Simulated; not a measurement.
# Quasiparticle gap of InSe (layers cut from the bulk crystal)

Wanted: the gap of InSe (layers cut from the bulk crystal) with a many-body correction, and the time that it takes.

Calculated with an electronic-structure code; PBE, then G0W0 on it, plane waves, PAW.

## 1. Starting point

The cell holds 4 atoms: 2 Se and 2 In. Cell: a = 4.047 Å, b = 4.047 Å, c = 37.800 Å, α = 90.0°, β = 90.0°, γ = 120.0°. It derives from InSe. Vacuum lies along c.

The start is a generated structure, not a measured one. At the settings of the band run the largest force is still 0.07 eV/Å. The default PAW set here is soft_2. Its files were made with PBE. The Coulomb interaction is cut off across the vacuum.

## 2. Relaxation

The structure is relaxed first.

This step: DFT, PBE-D3(BJ), plane waves, PAW.

File input.yaml:

```yaml
crystal:
  lattice:
    - [4.0473293151, 0.0, 0.0]
    - [-2.0236646575, 3.5050900044, 0.0]
    - [0.0, 0.0, 37.8]
  atoms:
    - { symbol: Se, position: [0.33333333, 0.66666666, 0.4297975616] }
    - { symbol: In, position: [0.66666667, 0.33333334, 0.46304079] }
    - { symbol: In, position: [0.66666667, 0.33333334, 0.53695921] }
    - { symbol: Se, position: [0.33333333, 0.66666666, 0.5702024384] }
  periodic: [true, true, false]
kpoints:
  mp_grid: { grid: [6, 6, 1] }
hamiltonian:
  xc: pbe
  dispersion: d3bj
scf:
  occupations: { method: fermi_dirac, width: 0.02 }
relax:
  f_tol: 0.01
  max_steps: 100
  cell: {}
```

The run is started by

```sh
dft run input.yaml --threads 3 --pin off --max-ram 92160MiB --backend cuda --events-out ev --progress --plain --runs-dir out --devices 1 --max-vram 13GiB  # rebuilt from the run's record
```

Numbers of over 12 decimals in the logs are rounded to 6 here.

Log:

```text
GPUs: using 1 of 1 available (devices: 1).
Engine: dft, x86_64-unknown-linux-gnu
Pseudopotentials: kind: paw
Pseudopotential: Se, paw, valence charge 16, recommended cutoff 420 eV (normal), Se.paw
Pseudopotential: In, paw, valence charge 13, recommended cutoff 420 eV (normal), In.paw
Functional definition: PBE
  parameter kappa = 0.804
  parameter beta = 0.066725
  exchange = pbe_x(kappa = kappa, mu = beta*pi^2/3)
  correlation = pbe_c(beta = beta)
device memory: the entry about to start is reckoned to put 4.5 GiB on a device that reports 57.9 GiB free (of which the cap on the GPU budget leaves the run 13.0 GiB)
GPU FFT provider: cuFFT
GPU libraries: cuBLAS 13.8.2, cuFFT 12.4.0, cuSOLVER 12.3.4
Crystal: 4 atoms, lattice volume = 536.240 Å³
Basis set: ecut = 420 eV, 10519 PW (Γ), exchange–correlation on 60×60×512 points (8 copies of the dense FFT grid, shifted against one another)
Bands: 35, of which v1, the nominal top of the filled ones, is band 29 counted from 1 (28 counted from 0)
Symmetry: 12 space group operations
Space group: P-6m2 (ITA 187), of the structure as read, at distance tolerance 8.1e-5 Å
k-points: 7 of 36 (time reversal used)
Non-local potential: Se, projectors of the file, l = 0: 2, l = 1: 2, l = 2: 3, l = 3: 1
Non-local potential: In, projectors of the file, l = 0: 2, l = 1: 2, l = 2: 2, l = 3: 2
PAW form: soft (Blöchl's): semilocal exchange-correlation on the pseudo side does not see the compensation charge
PAW one-centre angular grid: Se, 590 points (default); XC on 64 Gauss nodes
PAW one-centre angular grid: In, 590 points (default); XC on 64 Gauss nodes
Initial density: superposition of atomic densities (neutral atoms: chi_scale 0, normalization atom), corrected by the library's trained network
Initial wavefunctions: pseudopotential atomic-orbital guess
GPU buffer pool allocated for 230400 grid points (all kernels)
GPU transforms: local potential and band sums: pruned to the plane-wave sphere, on 27×27×256
Functional: x = pbe(κ = 0.804, μ = 0.219515), c = pbe(β = 0.066725)
SCF iter   1: F=—  HF=-22136.800424 eV  |F-HF|=—  |Δ(HF+E_count)|=         —  Δρ=1.01e-3  dr2=1.20e-2  ethr=1.77e-3  ⟨swp⟩=13.4  Hψ=1481  notcnv=0
preconditioner: auto → Resta (q_TF=auto, 1.883 Å⁻¹)  ε∞=1.5  [insulator: Δε(μ)=1.479 eV  Ē_g=13.842 eV  σ=0.020 eV  W_gap=1.00  n_scr=64 (ndim 8)  ℏωp=9.9 eV  f_vac=0.764  D(μ)=0.00/eV (n_scr^D=0)  ε∞_Penn≈1.5  vacuum switching on, ρ_ref=1.4e-2 e/Å³]
SCF iter   2: F=—  HF=-22136.800059 eV  |F-HF|=—  |Δ(HF+E_count)|=   3.65e-4  Δρ=4.60e-4  dr2=5.74e-3  ethr=2.08e-5  ⟨swp⟩=4.0  Hψ=564  notcnv=0  defer=9
SCF iter   3: F=—  HF=-22136.799235 eV  |F-HF|=—  |Δ(HF+E_count)|=   8.24e-4  Δρ=2.41e-4  dr2=3.87e-4  ethr=9.90e-6  ⟨swp⟩=2.9  Hψ=345  notcnv=0  defer=9
SCF iter   4: F=—  HF=-22136.799481 eV  |F-HF|=—  |Δ(HF+E_count)|=   2.46e-4  Δρ=8.63e-5  dr2=3.83e-5  ethr=6.68e-7  ⟨swp⟩=2.9  Hψ=414  notcnv=0  defer=9
SCF iter   5: F=—  HF=-22136.799635 eV  |F-HF|=—  |Δ(HF+E_count)|=   1.54e-4  Δρ=2.51e-5  dr2=3.05e-6  ethr=6.60e-8  ⟨swp⟩=3.1  Hψ=456  notcnv=0  defer=9
SCF iter   6: F=—  HF=-22136.799642 eV  |F-HF|=—  |Δ(HF+E_count)|=   7.30e-6  Δρ=6.17e-6  dr2=1.90e-7  ethr=5.26e-9  ⟨swp⟩=3.1  Hψ=402  notcnv=0  defer=9
SCF iter   7: F=-22136.799643 eV  HF=-22136.799643 eV  |F-HF|=1.94e-8  |Δ(HF+E_count)|=   4.20e-7  Δρ=1.16e-6  dr2=7.50e-9  ethr=1.72e-10  ⟨swp⟩=6.0  Hψ=1026  notcnv=0
SCF 1 converged in 7 iterations: F = -22136.799643 eV  dr2 = 7.50e-9
  greatest PAW one-centre occupation: 1.000 electrons in one spin orbital (limit 2), on the Se atom at site 0 (counted from 0), in its partial waves of l = 2
relax step   1: F+E_penalty+E_count = -22136.79964252 eV  Δ(F+E_penalty+E_count) = +0.000e0 eV  max|allowed force component| = 1.756e-1 eV/Å  Δτ_max = 0.0000 Å  P = +0.144 N/m  Ω = 536.240 Å³  fix = [c, alpha, beta]  reactions: c +0.000 N/m  (7 SCF iters, dr2 threshold 1.00e-7 eV, accepted)
[...]
relax step   2: F+E_penalty+E_count = -22136.79418212 eV  Δ(F+E_penalty+E_count) = +5.460e-3 eV  max|allowed force component| = 2.750e-1 eV/Å  Δτ_max = 0.0827 Å  P = -0.672 N/m  Ω = 531.447 Å³  energy of the carried Pulay correction = +1.968e-4 eV  fix = [c, alpha, beta]  (6 SCF iters, dr2 threshold 4.00e-7 eV, rejected (line search))
[...]
relax step   3: F+E_penalty+E_count = -22136.80571472 eV  Δ(F+E_penalty+E_count) = -6.072e-3 eV  max|allowed force component| = 1.260e-2 eV/Å  Δτ_max = 0.0344 Å  P = -0.118 N/m  Ω = 532.956 Å³  energy of the carried Pulay correction = +1.345e-4 eV  fix = [c, alpha, beta]  reactions: c -0.000 N/m  (10 SCF iters, accepted)
[...]
relax step   4: F+E_penalty+E_count = -22136.80585161 eV  Δ(F+E_penalty+E_count) = -1.369e-4 eV  max|allowed force component| = 1.365e-2 eV/Å  Δτ_max = 0.0047 Å  P = -0.056 N/m  Ω = 531.983 Å³  energy of the carried Pulay correction = +1.746e-4 eV  fix = [c, alpha, beta]  reactions: c -0.000 N/m  (5 SCF iters, dr2 threshold 1.49e-8 eV, accepted)
[...]
relax step   5: F+E_penalty+E_count = -22136.80594832 eV  Δ(F+E_penalty+E_count) = -9.671e-5 eV  max|allowed force component| = 1.524e-3 eV/Å  Δτ_max = 0.0020 Å  P = +0.000 N/m  Ω = 531.226 Å³  energy of the carried Pulay correction = +2.059e-4 eV  fix = [c, alpha, beta]  reactions: c +0.000 N/m  (5 SCF iters, dr2 threshold 1.16e-8 eV, accepted)
[...]
relax step   6: F+E_penalty+E_count = -22136.80572924 eV  Δ(F+E_penalty+E_count) = +2.191e-4 eV  max|allowed force component| = 1.457e-3 eV/Å  Δτ_max = 0.0000 Å  P = +0.000 N/m  Ω = 531.226 Å³  fix = [c, alpha, beta]  reactions: c +0.000 N/m  stress off target by 8.17e-5 N/m on what of the cell is left free  SCF on the basis re-selected at this cell (its energy is not comparable with the rows above)  (5 SCF iters)
basis re-selected at this cell: Δ(F+E_penalty+E_count) = +2.191e-4 eV, ΔP = -0.000 N/m vs the last step (what re-selecting the basis moved, of the pressure what is left beyond the Pulay correction that the steps carried, after the strain that the cell walked since its last selection, with what the two solves' SCF thresholds leave and, on support functions, any second-order correction that the steps lacked; it is no measure of the basis error at this ecutwfc). The dense FFT grid was sized anew with the basis: this SCF ran on 27×27×256 points, the steps before it on 30×30×256, so part of this shift can come from that change (see relax.cell in the input reference). [rest of the remark cut]
SCF converged after 5 iterations
Free energy (F): -22136.805729 eV
Harris-Foulkes:  -22136.805729 eV  (|F-HF|=1.09e-10)
Internal energy: -22136.805729 eV  (E = F + TS)
E sigma→0 (E₀):  -22136.805729 eV
Fermi energy:    -5.159388 eV
--- Per-component energies (eV) ---
  E_band       = -1634.394517
  E_kinetic    = 721.828797
  E_local      = -156429.045407  (includes V_loc(G=0)·N_el)
  E_nonlocal   = -457.054583
  E_hartree    = 77546.531703
  E_xc         = -638.185242
  E_vxc        = -393.745668  (∫ρ·V_xc dr)
  E_paw        = -12132.837730  (= ΣΔE_a)
  E_vpaw       = -169.439707  (= ΣTr[D̂ρ^β])
  E_aug_tail   = -0.001150  (compensation charges beyond the density's cutoff)
  E_ewald      = 69252.843082
  E_disp       = -0.885200  (pairwise vdW)
  E_smearing   = -0.000000  (= −TS)
  E_closure    = -0.000000  (closes the sum)
  Σ components = -22136.805729   (vs F -22136.805729, Δ=0.00e0)
--- Forces (eV/Å), atoms counted from 1 ---
  atom   1  Se     0.00000000     0.00000000     0.00022924
  atom   2  In    -0.00000000    -0.00000000    -0.00145745
  atom   3  In    -0.00000000    -0.00000000     0.00145745
  atom   4  Se     0.00000000     0.00000000    -0.00022924
  max |Σ_I F_I| component: 1.39e-17 eV/Å
--- 2D stress c σ (N/m, compression-positive) ---
        0.000082      -0.000000       0.000000
       -0.000000       0.000082       0.000000
        0.000000       0.000000       0.000000
  P = ½ c Tr σ = 0.0001 N/m
--- Band table (eV; the first three rows and the last of 7) ---
  k-point 0: bands = [... 25 lower, -6.4381, -6.3644, -6.3644, -6.0583, -4.3650, -3.1481, -0.9145 (-0.9145°), -0.9145 (-0.9145°), ... 2 higher]
  k-point 1: bands = [... 25 lower, -7.3829, -6.7431, -6.6353, -5.9898, -3.4506, -2.4827, -1.5787 (-1.5787°), -0.7129 (-0.7129°), ... 2 higher]
  k-point 2: bands = [... 25 lower, -7.6799, -7.2543, -7.0965, -6.3291, -3.4727, -3.3492, -1.4469, -1.1607, ... 2 higher]
  k-point 6: bands = [... 25 lower, -8.7162, -7.7044, -7.2466, -7.0577, -3.4141, -2.8802, -1.9428, -0.9337, ... 2 higher]
  ° read free of the cell's end (the report's vacuum.weakly_bound_levels)
--- Relaxed structure (5 steps of the walk, 4 accepted, 1 SCFs on fresh bases) ---
  F+E_penalty+E_count = -22136.80572924 eV   max|allowed force component| = 1.457e-3 eV/Å   (the final SCF, on the basis selected at the relaxed cell)
  cell:  # Å, volume = 531.2258 Å³
    - [4.028361, -2.8732172553551005e-11, 0.0]
    - [-2.014180, 3.488663, 0.0]
    - [0.0, 0.0, 37.8]
  atoms:
    - { symbol: Se, position: [0.333333, 0.666667, 0.428793] }
    - { symbol: In, position: [0.666667, 0.333333, 0.463038] }
    - { symbol: In, position: [0.666667, 0.333333, 0.536962] }
    - { symbol: Se, position: [0.333333, 0.666667, 0.571207] }
```

Run time: 20 s. Hardware: 1 × NVIDIA H100 80GB HBM3 (shared by 6 runs) with 3 threads of AMD EPYC 7R13 (Zen 3), shared host; peak memory 1.1 GiB; 15 s of CPU time.

Step by step:

```tsv
step	energy less that of the first step (eV)	largest force component (eV/Å)	volume (Å³)
1	0.0000	0.1756	536.24
2	0.0055	0.2750	531.45
3	-0.0061	0.0126	532.96
4	-0.0062	0.0137	531.98
5	-0.0063	0.0015	531.23
6*	-0.0061	0.0015	531.23
```

Relaxation steps marked * repeat the geometry before them on a plane-wave basis chosen anew for their cell, so energy and pressure can jump there. Relaxation step 2 was tried and not accepted.

The run keeps the 12 symmetry operations that it works with, so distortions that break them were not tested.

```tsv
cell as run	before	after	change
a (Å)	4.047	4.028	-0.5 %
b (Å)	4.047	4.028	-0.5 %
```

The atoms that moved most (Å, along periodic axes as changes of fractional coordinates times the final cell, across vacuum about the mean position):

```tsv
atom	dx	dy	dz	length
Se1	0.000	0.000	-0.038	0.038
Se4	0.000	0.000	0.038	0.038
```

The relaxed structure:

```xyz
4
Lattice="4.0284 0.0000 0.0000 -2.0142 3.4887 0.0000 0.0000 0.0000 37.8000" Properties=species:S:1:pos:R:3
Se    0.0000    2.3258   16.2084
In    2.0142    1.1629   17.5028
In    2.0142    1.1629   20.2972
Se    0.0000    2.3258   21.5916
```

The program's warnings for this run: band table not solved further.

## 3. Bands along the symmetry lines

Levels along a band path and on the mesh show where this functional puts the band edges.

This step: DFT, PBE, plane waves, PAW.

The cell differs from the one that the last finished run ended in (c 37.800 → 34.000 Å).

File input.yaml:

```yaml
crystal:
  lattice:
    - [4.0283608186, 0.0, 0.0]
    - [-2.0141804093, 3.4886628045, 0.0]
    - [0.0, 0.0, 34.0]
  atoms:
    - { symbol: Se, position: [0.3333333333, 0.6666666667, 0.4208345916] }
    - { symbol: In, position: [0.6666666667, 0.3333333333, 0.4589064024] }
    - { symbol: In, position: [0.6666666667, 0.3333333333, 0.5410935976] }
    - { symbol: Se, position: [0.3333333333, 0.6666666667, 0.5791654084] }
  periodic: [true, true, false]
kpoints:
  mp_grid: { grid: [6, 6, 1] }
  band_path:
    path:
      - [0, 0, 0]
      - [0.5, 0, 0]
      - [0.3333333333333, 0.3333333333333, 0]
      - [0, 0, 0]
    npoints: 10
hamiltonian:
  xc: pbe
scf:
  occupations: { method: fermi_dirac, width: 0.02 }
  n_extra_bands: 5
output:
  eigenvalues: true
  forces: true
  stress: true
  write_density: true
  write_potential: true
  elf: true
  volumetric_format: npy
```

Log:

```text
[...]
GPUs: using 1 of 1 available (devices: 1).
[...]
GPU FFT provider: cuFFT
GPU libraries: cuBLAS 13.8.2, cuFFT 12.4.0, cuSOLVER 12.3.4
Crystal: 4 atoms, lattice volume = 477.822 Å³
Basis set: ecut = 420 eV, 9353 PW (Γ), exchange–correlation on 54×54×480 points (8 copies of the dense FFT grid, shifted against one another)
Bands: 34, of which v1, the nominal top of the filled ones, is band 29 counted from 1 (28 counted from 0)
Symmetry: 12 space group operations
[...]
k-points: 7 of 36 (time reversal used)
[...]
GPU buffer pool allocated for 174960 grid points (all kernels)
[...]
SCF iter   1: F=—  HF=-22135.921143 eV  |F-HF|=—  |Δ(HF+E_count)|=         —  Δρ=1.05e-3  dr2=1.25e-2  ethr=1.77e-3  ⟨swp⟩=14.6  Hψ=1423  notcnv=0
[...]
SCF iter   7: F=-22135.920536 eV  HF=-22135.920535 eV  |F-HF|=1.86e-8  |Δ(HF+E_count)|=   3.74e-7  Δρ=9.77e-7  dr2=4.64e-9  ethr=1.72e-10  ⟨swp⟩=20.6  Hψ=2310  notcnv=0
SCF 1 converged in 7 iterations: F = -22135.920536 eV  dr2 = 4.64e-9
  Residual-converged pass: ⟨swp⟩=1.1  Hψ=267  notcnv=0  max |occ|·‖R‖ = 6.8e-9 eV (tolerance 1.0e-8 eV)  dr2=4.64e-9  dr2_onsite=2.50e-9  max |Δocc| = 7.2e-27
[...]
NSCF: frozen V_eff on 31 k-points
SCF converged after 7 iterations
Free energy (F): -22135.920536 eV
[...]
Internal energy: -22135.920536 eV  (E = F + TS)
E sigma→0 (E₀):  -22135.920536 eV
Fermi energy:    -5.159350 eV
[...]
--- Forces (eV/Å), atoms counted from 1 ---
  atom   1  Se     0.00000000     0.00000000    -0.07320952
  atom   2  In     0.00000000    -0.00000000    -0.06061753
  atom   3  In     0.00000000    -0.00000000     0.06061753
  atom   4  Se     0.00000000     0.00000000     0.07320952
  max |Σ_I F_I| component: 2.78e-17 eV/Å
--- 2D stress c σ (N/m, compression-positive) ---
        1.101518       0.000000       0.000000
        0.000000       1.101518       0.000000
        0.000000       0.000000       0.000000
  P = ½ c Tr σ = 1.1015 N/m
--- Band table (eV; the first three rows and the last of 7) ---
  k-point 0: bands = [... 25 lower, -6.4381, -6.3644, -6.3644, -6.0582, -4.3650, -3.1481, -0.9145, -0.9145, ... 1 higher]
  k-point 1: bands = [... 25 lower, -7.3829, -6.7431, -6.6353, -5.9897, -3.4506, -2.4826, -1.5786 (-1.5786°), -0.7129, ... 1 higher]
  k-point 2: bands = [... 25 lower, -7.6798, -7.2543, -7.0964, -6.3291, -3.4726, -3.3492, -1.4468, -1.1607, ... 1 higher]
  k-point 6: bands = [... 25 lower, -8.7162, -7.7044, -7.2466, -7.0577, -3.4140, -2.8801, -1.9427, -0.9337, ... 1 higher]
  ° read free of the cell's end (the report's vacuum.weakly_bound_levels)
```

Run time: 12 s. Hardware: 1 × NVIDIA H100 80GB HBM3 (shared by 6 runs) with 3 threads; peak memory 1.1 GiB.

This step gave:

| Property | Result |
| --- | --- |
| filled bands | 29 |
| gap | 1.622 eV |
| valence top at | k = (0.100, 0.100, 0.000) |
| conduction bottom at | Γ |
| least direct gap | 1.693 eV |
| cell height | 34 Å |
| thickness between outer atoms | 5.383 Å |
| ionisation potential (top face) | 5.987 eV |
| electron affinity (top face) | 4.365 eV |

Over mesh and path the gap is 1.622 eV, from k = (0.100, 0.100, 0.000) to k = Γ. The least direct gap found is 1.693 eV, at k = Γ. On the 6×6×1 mesh alone the same run gives 1.625 eV, so that mesh misses an edge of PBE: 1.625 − 1.622 = +0.003 eV.

Electronic bands along the path, in eV, zero at the top of the highest nominally filled band:

```tsv
point	band 26	band 27	band 28	band 29	band 30	band 31	band 32	band 33
Γ	-0.45	-0.38	-0.38	-0.07	1.62	2.84	5.07	5.07
halfway	-1.71	-1.03	-0.89	-0.08	2.76	2.93	4.86	4.86
M	-1.53	-1.49	-1.31	-0.92	2.32	2.33	4.22	4.54
halfway	-2.16	-1.86	-1.33	-0.93	2.68	2.83	4.33	4.87
K	-2.73	-1.72	-1.26	-1.07	2.57	3.11	4.04	5.05
halfway	-1.65	-1.56	-1.34	-0.13	3.05	3.34	4.37	5.25
Γ	-0.45	-0.38	-0.38	-0.07	1.62	2.84	5.07	5.07
```

Valence density in the ca plane at fractional y = 0.333, with atoms of In within 0.2 Å of it. It is the smooth field of the valence electrons, not physical close to the nuclei.

Ten steps, logarithmic in the rise over the least value, from '0' (0 e/Å³) to '9' (11 e/Å³), each cell a mean:
```
00000000000000000001122332211123322211000000
00000000000000000000123565322246653110000000
00000000000000000000125898532368974210000000
00000000000000000000126999633479985210000000
00000000000000000000125787532368874210000000
00000000000000000000123555322245542110000000
00000000000000000001122222111122222211000000
00000000000000000011222211000011122221000000
00000000000000000012222110000001122221100000
00000000000000000012222110000001122221100000
00000000000000000011222211100011122221000000
```
Columns run along c (16.0 Å, from fractional 0.20 to 0.68 of the cell), rows up along a (4.0 Å). Atoms in or near the plane, at fractional coordinates: In at (0.46, 0.67), In at (0.54, 0.67).

ELF in the ca plane at fractional y = 0.333, with atoms of In within 0.2 Å of it. It is the smooth field of the valence electrons, not physical close to the nuclei.

Ten even steps from '0' (0.00) to '9' (0.69), each cell a mean:
```
00000000000000001235653333466533334654310000
00000000000000000012333323457433232321000000
00000000000000000001223101357420013210000000
00000000000000000000233000247420013210000000
00000000000000000001223101357431023210000000
00000000000000000012333333467433333332100000
00000000000000001246664333456533335665421000
00000000000000013578997532222223468998742100
00000000000000024799998642100012479999863100
00000000000000024799998642100012479999863100
00000000000000013578987533333323368998642000
```
Columns run along c (16.0 Å, from fractional 0.20 to 0.68 of the cell), rows up along a (4.0 Å). Atoms in or near the plane, at fractional coordinates: In at (0.46, 0.67), In at (0.54, 0.67).

(Part 1 of 2 ends here.)

[Paths, hosts, dates, memory and timing lines, banners, echoed tables and standing remarks are left out of the program output.]

[Logs are printed without paths, hosts, clocks, repeated set-up lines and the standing remarks that a program may print on its own settings, such as how far it seeks lower states.]

[Runs of the session that timed out or met a known fault of the program may be left out.]

[Cells called generated may have been cut or substituted from an entry of the Crystallography Open Database or the Materials Project.]

[Hosts, paths, dates, database ids (printed as entryN), source tags and the programs' standing remarks are cut or masked in the printed files.]
